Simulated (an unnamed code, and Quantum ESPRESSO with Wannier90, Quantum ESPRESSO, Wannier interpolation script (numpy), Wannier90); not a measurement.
## Pd in the unnamed code and in Quantum ESPRESSO with Wannier90

The same cell of Pd goes through two programs. Which numbers are robust?

Main program and level: unnamed code, and Quantum ESPRESSO with Wannier90; PBE, plane waves, spinors with spin–orbit coupling; Wannier interpolation.

In doubt: a PseudoDojo file used here is known to give poor structures and forces (steps 5, 6, 7, 8), which bears on pressures, cells, forces and phonons.

### Step 1. The structure

It takes space group Fm-3m (No. 225, cubic). The conventional cell has a = 3.893 Å, b = 3.893 Å, c = 3.893 Å, α = 90.00°, β = 90.00°, γ = 90.00°. Pd has 12 Pd at 2.75 Å nearest.

As a file:

```cif
data_structure
_symmetry_space_group_name_H-M 'P 1'
_symmetry_Int_Tables_number 1
_cell_length_a 2.7528
_cell_length_b 2.7528
_cell_length_c 2.7528
_cell_angle_alpha 60.000
_cell_angle_beta 60.000
_cell_angle_gamma 60.000
_cell_volume 14.75
loop_
_atom_site_label
_atom_site_type_symbol
_atom_site_fract_x
_atom_site_fract_y
_atom_site_fract_z
_atom_site_occupancy
Pd1 Pd 0.00000 0.00000 0.00000 1
```

The cell is taken from the Crystallography Open Database. 

### Step 2. SCF on spinors, the unnamed code

A spin Hall current needs spin–orbit coupling here, so the states are spinors from the start. The run fixes the density and the energy scale for the windows of the Wannier step. A path through the zone is solved too, as a test for the model.

Input file input.yaml:

```yaml
crystal:
  lattice:
    - [0.0, 1.9465, 1.9465]
    - [1.9465, 0.0, 1.9465]
    - [1.9465, 1.9465, 0.0]
  atoms:
    - { symbol: Pd, position: [0.0, 0.0, 0.0] }
kpoints:
  mp_grid: { grid: [9, 9, 9] }
  band_path:
    path:
      - [0.0, 0.0, 0.0]
      - [0.5, 0.0, 0.5]
      - [0.625, 0.25, 0.625]
      - [0.375, 0.375, 0.75]
      - [0.0, 0.0, 0.0]
      - [0.5, 0.5, 0.5]
    npoints: 15
scf:
  occupations: { method: fermi_dirac, width: 0.05 }
  n_extra_bands: 10
  max_iter: 120
hamiltonian:
  xc: pbe
  pseudopotentials: { kind: nc_fr }
magnetization:
  noncollinear: true
  spin_orbit: true
basis:
  ecutwfc: 890.0
output:
  write_bands: true
  eigenvalues: true
checkpoint:
  write: ck
```

The run is started by

```sh
> dft run input.yaml --threads 4 --pin off --max-ram 8192MiB --backend cpu --events-out ev --progress --plain --runs-dir out
```

Numbers of over 12 decimals in the logs are rounded to 6 here.

What it wrote:

```text
Warning: basis.ecutwfc = 890 eV is below the records' recommended 1115.666836 eV, and the density's cutoff is lower with it unless basis.ecutrho_ratio is high enough to keep the records' density cutoff: compare with a run at a higher cutoff
scf.n_extra_bands = 10 over 18 filled bands (N_el = 18.0): the run solves 28 bands
Engine: dft, aarch64-unknown-linux-gnu
Pseudopotentials: kind: nc_fr
[...]
k-point 0: bands = [... 14 lower, 17.1417, 17.1417, 18.6090, 18.6090, 18.6090, 18.6090, 37.2374, 37.2374, ... 6 higher]
  k-point 1: bands = [... 14 lower, 17.2444, 17.2444, 18.5188, 18.5188, 18.5806, 18.5806, 37.5916, 37.5916, ... 6 higher]
  k-point 2: bands = [... 14 lower, 17.4483, 17.4483, 18.5465, 18.5465, 18.7428, 18.7428, 35.3774, 35.3774, ... 6 higher]
  k-point 34: bands = [... 14 lower, 18.5725, 18.5725, 19.9569, 19.9569, 26.7711, 26.7711, 29.7255, 29.7255, ... 6 higher]
[key lines of the parts left out:]
SCF converged after 7 iterations
Magnetization: |M| = 0.0000 μB,  M = (+0.0000, +0.0000, +0.0000) μB
Free energy (F): -3686.480891 eV
Fermi energy:    19.798512 eV
```

It took 8.3 s on 4 threads of Arm Neoverse N1, shared host; peak memory 0.35 GiB; 28 s of CPU time.

Numbers from this step:

- Fermi energy: 19.80 eV

The run, held to time reversal, converged; its Fermi energy lies at 19.80 eV on this program's zero.

The cutoff lies under the one recommended for these potentials, to save time; total energies need not be converged at it.

### Step 3. Wannier functions

Hall sums need up to millions of k-points, far too many to solve directly. Wannier functions carry the Hamiltonian from a coarse mesh to any point. States in the frozen window are kept exactly on the mesh, and the wide outer window gives the s and p orbitals states to project on.

Trial orbitals: Pd 5s, Pd 5p and Pd 4d (18 spinor functions). The windows are counted from the Fermi energy of the run before: outer to 41.4 eV above it, frozen to 3.0 eV.

input.yaml, the sections that differ from step 2:

```yaml
kpoints:
  mp_grid: { grid: [9, 9, 9] }
checkpoint:
  read: ck
  post_process_only: true
output:
  wannier:
    kmesh: [6, 6, 6]
    projections:
      - { species: Pd, l: s, shell: 5 }
      - { species: Pd, l: p, shell: 5 }
      - { species: Pd, l: d, shell: 4 }
    seedname: w
    disentanglement:
      window: [12.52, 61.16]
      frozen_window: [12.52, 22.8]
      conv_tol: 1.0e-07
      mix: 0.5
    minimise: true
    conv_tol: 1.0e-05
    max_iter: 1500
    write_tb: true
# crystal, scf, hamiltonian, magnetization, basis: as in step 2
```

What it wrote:

```text
[...]
Pd: the file doesn't list 5s, so it is added from the neutral free atom
Pd: the file doesn't list 5p, so it is added from the neutral free atom
[...]
Crystal: 1 atoms, lattice volume = 14.750 Å³
Basis set: ecut = 890 eV, 893 PW (Γ)
Bands: 28, of which v1, the nominal top of the filled ones, is band 18 counted from 1 (17 counted from 0)
Symmetry: 48 space group operations + 48 with time reversal
[...]
WARN: <dir> 992 periodic images of 948 elements of H(R) lie 4.88e-4 to 1.95e-3 Å beyond their element's nearest image, near the 9.77e-4 Å window within which an element is shared among its images; whether they share it moves the interpolated H(k) by 3.1e-2 eV (Frobenius norm, root mean square over the Brillouin zone); at the model's own mesh points H(k) does not change
[key lines of the parts left out:]
Magnetization: |M| = 0.0000 μB,  M = (+0.0000, +0.0000, +0.0000) μB
Free energy (F): -3686.480891 eV
Fermi energy:    19.798512 eV
```

Run time: 29 s. Hardware: 4 threads; peak memory 0.72 GiB; 89 s of CPU time.

Read from the output:

```
gauge-invariant spread                         : 14.75 Å²
total spread                                   : 22.63 Å²
line searches of the spread                    : 57
subspace iterations                            : 75
mean miss of frozen states between mesh points : 0.006462 eV
```

The run warns that some states missed the solver's threshold; the test on the path below shows whether that reached the model.

### Step 4. Interpolation on dense meshes

The spin Berry curvature peaks sharply where spin–orbit coupling splits states near the Fermi energy, so the sum is repeated on finer meshes, and a temperature smooths the occupation step.

A script picks the subspace from the projections, lowers the spread by a short descent, and takes spin and orbital operators from the orthonormalised projections. Pairs of states closer than 0.02 eV are damped in the spin and orbital sums (the key broadening serves the optics alone). Meshes are rounded to multiples of the Wannier mesh, and the results are averaged over the point group, which imposes its zeros and equalities. The tops of the windows are set anew from the energies on the Wannier mesh. 

Input file berry.in:

```
seed = w
model = projections
fermi_energy = 19.79851
temperature = 300
threads = 4
electrons = 10
meshes = 42 42 42  96 96 96  138 138 138
reduce_mesh = true
outer_window = 12.52 59.99
frozen_window = 12.52 22.80
subspace_iterations = 15
spread_steps = 150
start = atomic
broadening = 0.1
bands_file = bands.tsv
path = 0 0 0  0.5 0 0.5  0.625 0.25 0.625  0.375 0.375 0.75  0 0 0  0.5 0.5 0.5
check_window = 1.5
```

The run is started by

```sh
> python berry.py berry.in
```

What it wrote:

```text
Wannier interpolation of Berry-phase quantities

 bands 46, functions 18, k-points 216 (6 6 6), neighbours 8
 states in the outer window: 30 to 34; frozen: 10 to 12
 subspace: Omega_I = 13.8031 A^2 after 15 iterations; least singular value of the projections 3.49e-02; spread descent 16 steps; share on the trial orbitals 0.9901
 total spread 22.4865 A^2
   n      centre (A)                     spread (A^2)
   1    0.0000    0.0000    0.0000     1.6741
   2    0.0000    0.0000    0.0000     1.6741
   3    0.0000    0.0000    0.0000     2.0826
   4    0.0000    0.0000    0.0000     2.0826
   5    0.0000    0.0000    0.0000     2.0827
   6    0.0000    0.0000    0.0000     2.0827
[...]
sums are averaged over 96 operations of the point group (48 with time reversal)
 Fermi level of the model for 10 electrons at 300 K: 19.8161 eV (+18 meV from the typed one)

 bands on the path within 1.5 eV of the Fermi level: miss against the run's own, r.m.s. 18.3 meV, largest 241 meV (672 levels)
 model ready after 13 s

 anomalous Hall conductivity at the Fermi level (S/cm)
   mesh            T = 0: yz          zx          xy    |  T: yz          zx          xy       seconds   points summed
   42   42   42          0.0         0.0         0.0  |         0.0         0.0         0.0      24.3     74088
   96   96   96          0.0         0.0         0.0  |         0.0         0.0         0.0      10.6     31320
  138  138  138          0.0         0.0         0.0  |         0.0         0.0         0.0      23.8     78624
 mesh 42 42 42: spin Hall z:xy x:yz y:zx    1130.4    1130.4    1130.4; orbital   -1540.6   -1540.6   -1540.6; Nernst   0.000   0.000   0.000
 mesh 96 96 96: spin Hall z:xy x:yz y:zx    1129.4    1129.4    1129.4; orbital   -1542.9   -1542.9   -1542.9; Nernst   0.000   0.000   0.000
 mesh 138 138 138: spin Hall z:xy x:yz y:zx    1132.8    1132.8    1132.8; orbital   -1541.4   -1541.4   -1541.4; Nernst   0.000   0.000   0.000
 largest part removed by the averaging on the shifted mesh 42 42 42 (noise of model and mesh): ahc 0, shc 4, ohc 56

 at the Fermi level, T = 300 K: states below 10.000, density of states 2.516 /eV a cell
[...]
plasma energies xx yy zz (eV):    7.048    7.048    7.048
[...]
spin Hall conductivity ((hbar/e) S/cm); rows current, columns field
   x         0.0        0.0        0.0
             0.0        0.0     1132.8
             0.0    -1132.8        0.0
   y         0.0        0.0    -1132.8
             0.0        0.0        0.0
          1132.8        0.0        0.0
   z         0.0     1132.8        0.0
         -1132.8        0.0        0.0
             0.0        0.0        0.0
 orbital (atom-centred) Hall conductivity ((hbar/e) S/cm); rows current, columns field
   x         0.0        0.0        0.0
             0.0        0.0    -1541.4
             0.0     1541.4        0.0
   y         0.0        0.0     1541.4
             0.0        0.0        0.0
         -1541.4        0.0        0.0
   z         0.0    -1541.4        0.0
          1541.4        0.0        0.0
             0.0        0.0        0.0
[...]
done after 72 s
```

The job ended after 72 s (4 threads; peak memory 0.33 GiB).

The model follows the run's bands within 1.5 eV of the Fermi energy to 18 meV r.m.s. and 241 meV at worst, inside the 50 and 400 meV that were set as limits.

On the meshes from coarse to fine the spin Hall component z:xy at 300 K reads 1130, 1129 and 1133 (hbar/e) S/cm. The last step changes it by under 1 %, so at the Fermi energy the sum has settled for this model.

T = 300 K, mesh [138, 138, 138]. The spin Hall conductivity, z:xy = x:yz = y:zx by shift of the Fermi energy, zero at the neutral filling:

shift of the Fermi energy (eV), spin Hall conductivity, z:xy = x:yz = y:zx ((hbar/e) S/cm) and a bar from the least value:
```
    -1.50       -124 #
    -1.40       -108 #
    -1.30       -195 
    -1.20       -114 #
    -1.10         73 ####
    -1.00        193 ######
    -0.90        328 ########
    -0.80        500 ###########
    -0.65        849 ################
    -0.55       1159 #####################
    -0.45       1495 ###########################
    -0.35       1716 ##############################
    -0.25       1716 ##############################
    -0.15       1561 ############################
    -0.05       1293 #######################
     0.00       1133 #####################
     0.05        991 ###################
     0.15        773 ###############
     0.25        573 ############
     0.35        407 #########
     0.45        323 ########
     0.55        286 ########
     0.65        259 #######
     0.80        226 #######
     0.90        208 ######
     1.00        192 ######
     1.10        179 ######
     1.20        166 ######
     1.30        155 #####
     1.40        145 #####
     1.50        136 #####
```

### Step 5. SCF on spinors, Quantum ESPRESSO

The second program starts from the same cell.

Input file scf.in:

```
&control
  calculation = 'scf', prefix = 'w', outdir = './tmp', pseudo_dir = './pseudo'
/
&system
  ibrav = 0, nat = 1, ntyp = 1
  ecutwfc = 70
  occupations = 'smearing', smearing = 'fd', degauss = 0.003675
  nbnd = 29
  noncolin = .true., lspinorb = .true.
/
&electrons
  conv_thr = 1e-09, mixing_beta = 0.4, mixing_mode = 'plain', electron_maxstep = 100
/
CELL_PARAMETERS angstrom
 0.00000000 1.94650000 1.94650000
 1.94650000 0.00000000 1.94650000
 1.94650000 1.94650000 0.00000000
ATOMIC_SPECIES
 Pd 1.0 Pd.upf
ATOMIC_POSITIONS crystal
 Pd 0.00000000 0.00000000 0.00000000
K_POINTS automatic
 9 9 9 0 0 0
```

The run is started by

```sh
> OMP_NUM_THREADS=1 mpirun -n 4 pw.x -nk 4 -in scf.in > scf.out
```

What it wrote:

```text
[excerpt: banner, timings and solver notes left out]
Program PWSCF v.7.5 starts
     bravais-lattice index     =            0
     lattice parameter (alat)  =       5.2020  a.u.
     unit-cell volume          =      99.5382 (a.u.)^3
     number of atoms/cell      =            1
     number of atomic types    =            1
     number of electrons       =        18.00
     number of Kohn-Sham states=           29
[...]
Called by electrons:
     Called by c_bands:
     Called by *egterg:
     Called by h_psi:
     General routines
     Parallel routines
=------------------------------------------------------------------------------=
   JOB DONE.
=------------------------------------------------------------------------------=
=------------------------------------------------------------------------------=
   JOB DONE.
=------------------------------------------------------------------------------=
[key lines of the parts left out:]
!    total energy              =    -270.95698578 Ry
the Fermi energy is    19.7953 ev
convergence has been achieved in   9 iterations
```

Numbers from this step:

- Fermi energy: 19.80 eV

The run, held to time reversal, converged; its Fermi energy lies at 19.80 eV on this program's zero.

### Step 6. Non-self-consistent run

This interface needs every point of a uniform mesh, without symmetry, and many empty states for the outer window.

Input file nscf.in:

```
&control
  calculation = 'nscf', prefix = 'w', outdir = './tmp', pseudo_dir = './pseudo', verbosity = 'low'
/
&system
  ibrav = 0, nat = 1, ntyp = 1
  ecutwfc = 70
  occupations = 'smearing', smearing = 'fd', degauss = 0.003675
  nbnd = 46
  noncolin = .true., lspinorb = .true.
  nosym = .true., noinv = .true.
/
&electrons
  conv_thr = 1e-09, mixing_beta = 0.4, mixing_mode = 'plain', electron_maxstep = 100, diago_full_acc = .true.
/
CELL_PARAMETERS angstrom
 0.00000000 1.94650000 1.94650000
 1.94650000 0.00000000 1.94650000
 1.94650000 1.94650000 0.00000000
ATOMIC_SPECIES
 Pd 1.0 Pd.upf
ATOMIC_POSITIONS crystal
 Pd 0.00000000 0.00000000 0.00000000
K_POINTS crystal
216
 0.0000000000 0.0000000000 0.0000000000 0.00462963
 0.0000000000 0.0000000000 0.1666666667 0.00462963
 0.0000000000 0.0000000000 0.3333333333 0.00462963
 ... (the rest of the uniform mesh)
```

The run is started by

```sh
> OMP_NUM_THREADS=1 mpirun -n 4 pw.x -nk 4 -in nscf.in > nscf.out
```

What it wrote:

```text
[excerpt: banner, timings and solver notes left out]
[banner, memory and clock lines left out]
     bravais-lattice index     =            0
     lattice parameter (alat)  =       5.2020  a.u.
     unit-cell volume          =      99.5382 (a.u.)^3
     number of atoms/cell      =            1
     number of atomic types    =            1
     number of electrons       =        18.00
     number of Kohn-Sham states=           46
     kinetic-energy cutoff     =      70.0000  Ry
     charge density cutoff     =     280.0000  Ry
[...]
Dense  grid:     7799 G-vectors     FFT dimensions: (  27,  27,  27)
     The potential is recalculated from file :
     ./tmp/w.save/charge-density
     Starting wfcs are   18 randomized atomic wfcs +   28 random wfcs
     Band Structure Calculation
     End of band structure calculation
     Number of k-points >= 100: set verbosity='high' to print the bands.
     the Fermi energy is    19.7939 ev
     (compare with:    19.7953 eV, computed in scf)
     XML data file, pseudopotentials, collected wavefunctions
```

### Step 7. The interface to Wannier90

Overlaps between neighbouring points give spreads and the position operator; the spin matrices serve the spin current.

Input file pw2wan.in:

```
&inputpp
  outdir = './tmp', prefix = 'w', seedname = 'w'
  write_mmn = .true., write_amn = .true., write_spn = .true., spn_formatted = .true.
/
```

The run is started by

```sh
> OMP_NUM_THREADS=1 mpirun -n 4 pw2wannier90.x -in pw2wan.in > pw2wannier90.out
```

What it wrote:

```text
[excerpt: banner, timings and solver notes left out]
[banner, memory and clock lines left out]
     Reading nscf_save data
     ./tmp/w.save/
     IMPORTANT: XC functional enforced from input :
     Exchange-correlation= PBE
                           (   1   4   3   4   0   0   0)
     Any further DFT definition will be discarded
     Please, verify this is what you really want
     Reading collected, re-writing distributed wavefunctions
      Spin CASE ( non-collinear )
  Wannier mode is: standalone
  -----------------
  *** Reading nnkp
  -----------------
[...]
0.000000    0.000000    0.000000  1  1  1    1.000000
[... cut ...]
  *** Compute  A projections
  Number of local k points =      216
  AMN calculated
  ---------------
  *** Compute  M
  ---------------
  Number of local k points =      216
  MMN calculated
  ------------------
  *** Compute  Spin
  ------------------
  Number of local k points =      216
  SPIN calculated
  *** Orbital terms are not computed
  *** SHC terms are not computed
  ----------------
  *** Write bands
  ----------------
  *** Plot info is not printed
  *** Parity info is not printed
  ------------
  *** Stop pp
  ------------
     Internal routines:
     Internal routines:
```

### Step 8. Wannier90

Wannier90 first disentangles the subspace, then fixes the gauge.

Input file w.win:

```
num_wann = 18
num_bands = 38
exclude_bands = 1-8
dis_win_max = 59.94
dis_froz_max = 22.8
dis_num_iter = 200
dis_conv_tol = 1e-7
dis_mix_ratio = 0.8
num_iter = 200
conv_tol = 1e-6
conv_window = 4
num_print_cycles = 50
guiding_centres = true
spinors = true
spn_formatted = true
write_u_matrices = true
begin projections
f=0.000000,0.000000,0.000000:s;p;d
end projections
begin unit_cell_cart
ang
 0.00000000 1.94650000 1.94650000
 1.94650000 0.00000000 1.94650000
 1.94650000 1.94650000 0.00000000
end unit_cell_cart
begin atoms_frac
Pd 0.00000000 0.00000000 0.00000000
end atoms_frac
mp_grid = 6 6 6
begin kpoints
 0.0000000000 0.0000000000 0.0000000000
 0.0000000000 0.0000000000 0.1666666667
 0.0000000000 0.0000000000 0.3333333333
 ... (the rest of the uniform mesh)
end kpoints
```

The run is started by

```sh
> OMP_NUM_THREADS=1 mpirun -n 4 wannier90.x w > wannier90.out
```

What it wrote:

```text
[excerpt: banners, tables of k-points and intermediate centres left out]
                                    SYSTEM
                                    ------
                              Lattice Vectors (Ang)
                    a_1     0.000000   1.946500   1.946500
                    a_2     1.946500   0.000000   1.946500
                    a_3     1.946500   1.946500   0.000000
                   Unit Cell Volume:      14.75004  (Ang^3)
                        Reciprocal-Space Vectors (Ang^-1)
                    b_1    -1.613970   1.613970   1.613970
[...]
 All done: wannier90 exiting
```

Numbers from this step:

```
gauge-invariant spread : 13.86 Å²
diagonal spread        : 6.40e-4 Å²
off-diagonal spread    : 8.801 Å²
total spread           : 22.66 Å²
```

Interpolated by postw90 (geninterp) along a path through the zone, the model misses the run's bands near the Fermi energy by 12 meV r.m.s. (58 meV at most).

(Part 1 of 2 ends here.)

[Logs and program files are shortened in this print: banners, set-up blocks, solver, clock and traceback lines can be left out without a mark of their own.]

[Logs are printed without paths, hosts, clocks, repeated set-up lines and the standing remarks that a program may print on its own settings, such as how far it seeks lower states.]

[Hosts, paths, dates, database ids (printed as entryN), source tags and the programs' standing remarks are cut or masked in the printed files.]

[Where a cell is said to come from a database of computed structures, the database is the Materials Project.]

[Lattice constants of own cells that a recipe calls measured were typed without a cited source.]
